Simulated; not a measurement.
# Charge state +2 of P_Ga in GaN (F-43m), part 2 of 2

Aim: the structure, spin and electronic states of P_Ga in GaN (F-43m) with charge +2. The model is a cell of 54 host atoms with 1 Ga taken out and 1 P put in.

Plane-wave PAW DFT, r2SCAN; relaxation and single points of a defect supercell at fixed charge in a uniform background.

So far: The starting structure; Relaxing the atoms, r2SCAN.

## 3. Single point

Level of this step: plane-wave PAW DFT, r2SCAN; single point of a charged defect supercell on the structure relaxed with r2SCAN; PAW set soft_1.

This run also reports how far each state near the gap is spread.

Contents of qp2.point/input.yaml:

```yaml
crystal:
  checkpoint: "../qp2.relax.run"
  host: checkpoint
total_charge: 2
basis:
  ecutwfc: 500
  xc_grid: 2
hamiltonian:
  xc: r2scan
  pseudopotentials: { kind: paw, paw: { folder: soft_1 } }
kpoints:
  mp_grid: { grid: [2, 2, 2], shift: [0.5, 0.5, 0.5] }
scf:
  occupations: { method: fixed }
  max_iter: 100
output:
  forces: true
  eigenvalues: true
  charged_corrections:
    epsilon: 6.0
    static_epsilon: 10.56
    defect_position: [0.333333, 0.666667, 0.666667]
  eigenstates: { localisation: true }
  populations: true
checkpoint:
  read: "../qp2.relax.run"
  write: "../qp2.point.run"
  compress: false
  write_wavefunctions: false
  write_every: 100000
```

On the command line:

```console
$ dft run input.yaml --threads 4 --pin off --max-ram 15073MiB --backend cpu --events-out ev --progress --plain --runs-dir out
```

Numbers of over 12 decimals in the logs are rounded to 6 here.

The program printed:

```text
[...]
crystal.checkpoint: the structure is that of <dir>, a `relax` run, at its step 6: its result, under r2scan at a charge of 2 e; 54 atoms read, 0 with a starting moment; crystal.structure_sha256 for this input is
[...]
Crystal: 54 atoms, lattice volume = 614.353 Å³
Basis set: ecut = 500 eV, 15593 PW (Γ), exchange–correlation on 144×144×144 points (8 copies of the dense FFT grid, shifted against one another)
Bands: 292, of which v1, the nominal top of the filled ones, is band 238 counted from 1 (237 counted from 0)
Symmetry: 1 space group operations
[...]
k-points: 4 of 8 (time reversal used)
[...]
SCF iter   1: F=—  HF=-109752.308494 eV  |F-HF|=—  |Δ(HF+E_count)|=         —  Δρ=2.30e-6  dr2=3.90e-8  dr2_τ=6.66e-10  ethr=2.59e-11  ⟨swp⟩=3.0  Hψ=2871  notcnv=0
[...]
SCF iter   2: F=-109752.308494 eV  HF=-109752.308494 eV  |F-HF|=6.18e-9  |Δ(HF+E_count)|=   1.47e-8  Δρ=1.59e-6  dr2=1.85e-8  dr2_τ=2.97e-10  ethr=8.18e-12  ⟨swp⟩=3.0  Hψ=2848  notcnv=0
SCF 1 converged in 2 iterations: F = -109752.308494 eV  dr2 = 1.85e-8
[...]
SCF converged after 2 iterations
Free energy (F): -109752.308494 eV
[...]
Internal energy: -109752.308494 eV  (E = F + TS)
E sigma→0 (E₀):  -109752.308494 eV
Fermi energy:    9.278578 eV
[...]
--- Forces (eV/Å), atoms counted from 1 ---
  atom   1  Ga    -0.00037171    -0.00018291     0.00014163
  atom   2  N     -0.00025345     0.00005694     0.00016393
  [... 15 atoms left out ...]
  atom  18  N     -0.00962351     0.00706293     0.00784068
  [... 2 atoms left out ...]
  atom  21  Ga    -0.00313744    -0.00164341     0.00080107
  [... 7 atoms left out ...]
  atom  29  Ga    -0.00143561     0.00270569    -0.00127725
  atom  30  N      0.00796084    -0.00668306     0.00916260
  [... 2 atoms left out ...]
  atom  33  Ga    -0.00070567    -0.00144660     0.00328130
  atom  34  N      0.00643870     0.00942253    -0.00660604
  atom  35  P      0.00255085    -0.00318090    -0.00239809
  atom  36  N     -0.00796002    -0.00700695    -0.00675891
  [... 10 atoms left out ...]
  atom  47  Ga    -0.00082492     0.00028773    -0.00390594
  [... 3 atoms left out ...]
  atom  51  Ga     0.00029579    -0.00455415    -0.00049410
  [... 3 atoms left out ...]
  max |Σ_I F_I| component: 6.02e-3 eV/Å
--- Charged-cell corrections in eV (Makov–Payne, q = +2.000 e, ε = 6.000 of the electrons, 10.560 with the ions) ---
[...]
E_corr1          = +1.630788  (monopole, q²α_M/2εL)
  F Makov-Payne    = n/a  (the rows are of the electrons' constant alone; dft place-levels tells what screens the charge)
[...]
--- Band table (eV) ---
[...]
[... further k-points left out ...]
--- Löwdin populations: 54 sites ---
  site symbol       q [e]
     0     Ga     12.1351
     1      N      5.7894
  [... 15 atoms left out ...]
    17      N      5.7805
  [... 2 atoms left out ...]
    20     Ga     12.1381
  [... 7 atoms left out ...]
    28     Ga     12.1381
    29      N      5.7805
  [... 2 atoms left out ...]
    32     Ga     12.1381
    33      N      5.7805
    34      P      3.2820
    35      N      5.7804
  [... 10 atoms left out ...]
    46     Ga     12.1381
  [... 3 atoms left out ...]
    50     Ga     12.1381
  [... 3 atoms left out ...]
  spilling = 0.001993 (of n_electrons = 476.000000)
```

Run time: 51 s. Hardware: 4 threads of Arm Neoverse V1, shared host; peak memory 4.2 GiB; 3.3 min of CPU time.

States next to the filling edge at the first k-point, on the run's own zero (eigenstates.tsv). The participation number counts the atoms that a state is spread over, of 54; bands count from 0.

```tsv
spin	band	energy (eV)	occupation	participation	largest share on	share
both	232	8.633	2.00	24.3	N38	0.10
both	233	8.639	2.00	29.6	N2	0.05
both	234	8.810	2.00	32.1	N38	0.06
both	235	8.810	2.00	32.1	N38	0.06
both	236	9.279	2.00	28.1	N44	0.07
both	237	9.279	2.00	28.1	N40	0.07
both	238	12.046	0.00	50.4	N18	0.03
both	239	13.432	0.00	35.5	P35	0.08
both	240	13.625	0.00	30.6	P35	0.09
both	241	13.625	0.00	30.7	P35	0.09
both	242	13.978	0.00	48.7	P35	0.04
```

Under r2SCAN at the first k-point of a 2×2×2 shifted mesh, the highest filled state is spread over 28 of 54 atoms, and the lowest empty one, 2.77 eV above it, is spread over 50 of 54 atoms.

Löwdin populations of the atoms near the centre, and their excess over far atoms of the same element, which can also hold differences between inequivalent host sites (the log counts sites from 0):

```tsv
atom	distance from the centre (Å)	electrons	excess
P35	0.01	3.282	-
N34	1.70	5.781	-0.002
N30	1.70	5.781	-0.002
N36	1.71	5.780	-0.003
N18	1.71	5.780	-0.002
Ga51	3.18	12.138	0.000
Ga33	3.18	12.138	0.000
Ga47	3.19	12.138	0.000
```

From the caveats of place-levels on the r2SCAN run of this state at a 2×2×2 shifted mesh, each cut to its opening words:

- charge +2: it parts from the run at its places by a charge that spreads by about 2.4 Å along one vector (1.3 Å or more is wide), by its potential at epsilon 6, taken for [...]
- charge +2: its alignment with the host at atomic sites is doubtful: the mean over the far sites moves by -0.2409 eV from their farther parts to their nearer, more than [...]

## 4. What came out

| Property | Result |
| --- | --- |
| charge | +2 |
| total moment | none, the run has no spin polarisation |
| energy gained in the first finished relaxation of this state as set up | 3.80 eV, from the randomly displaced start |
| largest displacement from the ideal sites | 0.24 Å |
| neighbours of P35 | N 1.71, N 1.71, N 1.71, N 1.71, Ga 3.19, Ga 3.19, Ga 3.19, Ga 3.19, Ga 3.19, Ga 3.19, Ga 3.19, Ga 3.19, Ga 3.19, Ga 3.19 Å |
| move of P35 off its site | 0.00 Å |
| highest filled state at the first k-point | spread over 28 of 54 atoms |
| lowest empty state at the first k-point | 2.77 eV above it, spread over 50 of 54 atoms |

In words: At charge +2 the cell relaxes by 3.80 eV from its start (a figure that depends in part on that start) in its first finished relaxation; after the last one (r2SCAN) atoms stand up to 0.24 Å from the ideal sites; at the first k-point the highest filled state is spread over 28 of 54 atoms and the lowest empty one lies 2.77 eV above it. place-levels (r2SCAN) holds charge +2 at 0 μB, and puts (+2/+1) at 2.20 eV (with band filling) (no change of the lowest state) above the valence top, with a gap of 2.17 eV. The energy fell by 3.796 eV from the randomly displaced start; against the sites as typed, N36 ends farthest off, by 0.24 Å, once the mean shift is taken out. Against a neutral run at the same places, place-levels reads the difference in charge as wide (2.35 Å where it is widest against the cell, wide from 1.35 Å); the carrier so read can be that of either run. Limits: r2SCAN makes the gap too small and tends to spread out bound carriers.

[Logs are printed without paths, hosts, clocks, repeated set-up lines and the standing remarks that a program may print on its own settings, such as how far it seeks lower states.]

[Hosts, paths, dates, database ids (printed as entryN), source tags and the programs' standing remarks are cut or masked in the printed files.]

[A defect's name tells the site on which it was built; relaxed atoms can leave that site.]

[For some hosts the program warned that the k-mesh of the response run may be too coarse for force constants and the static dielectric constant; such warnings are not shown here.]
